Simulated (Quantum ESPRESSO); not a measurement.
# Bands by layer and vacuum level of bilayer GaS

How far below the vacuum do the levels of bilayer GaS lie, and where along the normal do they sit?

Main program and level: Quantum ESPRESSO 7.5; DFT, PBEsol, plane waves, ultrasoft GBRV pseudopotentials, scalar-relativistic, in the first sound run; inputs show where later runs differ.

**1. Set-up**

The structure is hexagonal, space group P6_3/mmc (No. 194). The conventional cell has a = 3.585 Å, b = 3.585 Å, c = 15.500 Å, α = 90.00°, β = 90.00°, γ = 120.00°. Nearest to Ga lie 3 S at 2.34 Å and 1 Ga at 2.48 Å. S has 3 Ga at 2.34 Å nearest. Farther neighbours and most contacts between anions are not listed.

Structure file:

```
Ga S
1.0
     3.58500    0.00000    0.00000
    -1.79250    3.10470    0.00000
     0.00000    0.00000   15.50000
Ga S
4 4
Direct
  0.66667 0.33333 0.83000
  0.33333 0.66667 0.33000
  0.66667 0.33333 0.67000
  0.33333 0.66667 0.17000
  0.66667 0.33333 0.40000
  0.33333 0.66667 0.90000
  0.66667 0.33333 0.10000
  0.33333 0.66667 0.60000
```

**2. Projected DOS and spectra**

projwfc.x splits the states by atom and shell, which the spectra need, since each shell has its own cross section.

File projwfc.in:

```
&projwfc
  prefix = 'pes'
  outdir = './tmp'
  filpdos = 'pes'
  ngauss = 0
  degauss = 0.00735
  DeltaE = 0.05
  Emin = -22.48
  Emax = 19.52
/
```

Run with:

```console
$ OMP_NUM_THREADS=1 mpirun -n 4 projwfc.x -nk 4 -in projwfc.in > projwfc.out
```

Then come: relaxation; self-consistent run; planar potential and vacuum level; bands by layer; with spin–orbit coupling: self-consistent run; with spin–orbit coupling: planar potential; with spin–orbit coupling; other settings: self-consistent run: ecutrho = 240.0; other settings: planar potential: ecutrho = 240.0. Settings of the main run: cutoff 544.2 eV, 12×12×1 k-mesh, fd occupations, smearing width 0.02 eV, gbrv-pbesol-1.5, 61 bands, spectral half width 0.05 eV, supercell matrix ([1, 0, 0], [0, 1, 0], [0, 0, 1]), primitive lattice ([3.585, 0.0, 0.0], [-1.7925, 3.1047, 0.0], [0.0, 0.0, 27.4]) Å, weights of the smooth orbitals' plane-wave coefficients, renormalised.

What does the calculation give for the ionisation potential and electron affinity (Kohn–Sham)?

The valence top of bilayer GaS lies 5.83 eV below the vacuum and the lowest empty level 3.99 eV without spin–orbit coupling (5.83 and 3.99 eV with it). The gap on the path is indirect, from a point between K and Γ to M. The scalar-relativistic gap is 0.37 eV wider than in the crystal as given, the usual direction, since the bands that disperse along the stacking narrow in few sheets; relaxation of the sheet may add to it.

* ionisation potential: 5.83 eV
* electron affinity (Kohn–Sham): 3.99 eV

The in-plane lattice is the parent's, not this functional's own, and band edges are sensitive to such strain. The affinity uses the Kohn–Sham gap, which is too small, so the true affinity is lower and the true ionisation potential usually higher.

Wall times in the study that this comes from, which may hold more runs than are used here (GaS, 8 atoms), on shared hosts:

| program | run | level | k-mesh | cutoff | hardware | wall time |
| --- | --- | --- | --- | --- | --- | --- |
| Quantum ESPRESSO's pw.x | SCF | PBEsol | 12×12×2 | 544.2 eV | 4 MPI ranks of Arm Neoverse V1 | 93 s |
| Quantum ESPRESSO's projwfc.x | projections | PBEsol | 12×12×2 | 544.2 eV | 4 MPI ranks of Arm Neoverse V1 | 3 s |
| Quantum ESPRESSO's pw.x | relaxation of atoms | PBEsol+D3(BJ) | 6×6×1 | 544.2 eV | 4 MPI ranks of Arm Neoverse V1 | 16 min |
| Quantum ESPRESSO's pw.x | SCF | PBEsol | 12×12×1 | 544.2 eV | 4 MPI ranks of Arm Neoverse V1 | 2.5 min |
| Quantum ESPRESSO's pp.x and average.x | post-processing | PBEsol | 12×12×1 | 544.2 eV | 1 thread of Arm Neoverse V1 | 2.4 s |
| Quantum ESPRESSO's pw.x | bands at fixed density | PBEsol | – | 544.2 eV | 4 MPI ranks of Arm Neoverse V1 | 3.5 min |
| Quantum ESPRESSO's pw.x | SCF | PBEsol, spin-orbit | 12×12×1 | 1088.5 eV | 4 MPI ranks of Arm Neoverse V1 | 19 min |
| Quantum ESPRESSO's pp.x and average.x | post-processing | PBEsol, spin-orbit | 12×12×1 | 1088.5 eV | 1 thread of Arm Neoverse V1 | 2 s |
| Quantum ESPRESSO's pw.x | bands at fixed density (stopped at its time limit) | PBEsol, spin-orbit | – | 1088.5 eV | 4 MPI ranks of Arm Neoverse V1 | 19 min |
| Quantum ESPRESSO's pw.x | SCF (altered settings) | PBEsol | 12×12×1 | 544.2 eV | 4 MPI ranks of Arm Neoverse V1 | 2.5 min |
| Quantum ESPRESSO's pp.x and average.x | post-processing (altered settings) | PBEsol | 12×12×1 | 544.2 eV | 1 thread of Arm Neoverse V1 | 2.7 s |

Each time is that of one step. Some steps read the files of earlier runs, which need not all be listed here.

[Logs are printed without paths, hosts, clocks, repeated set-up lines and the standing remarks that a program may print on its own settings, such as how far it seeks lower states.]

[Hosts, paths, dates, database ids (printed as entryN), source tags and the programs' standing remarks are cut or masked in the printed files.]

[Maps of the electrostatic potential energy from the unnamed code leave out the sawtooth potential of an applied field or a dipole correction, so their vacuum need not be flat; work functions include it.]
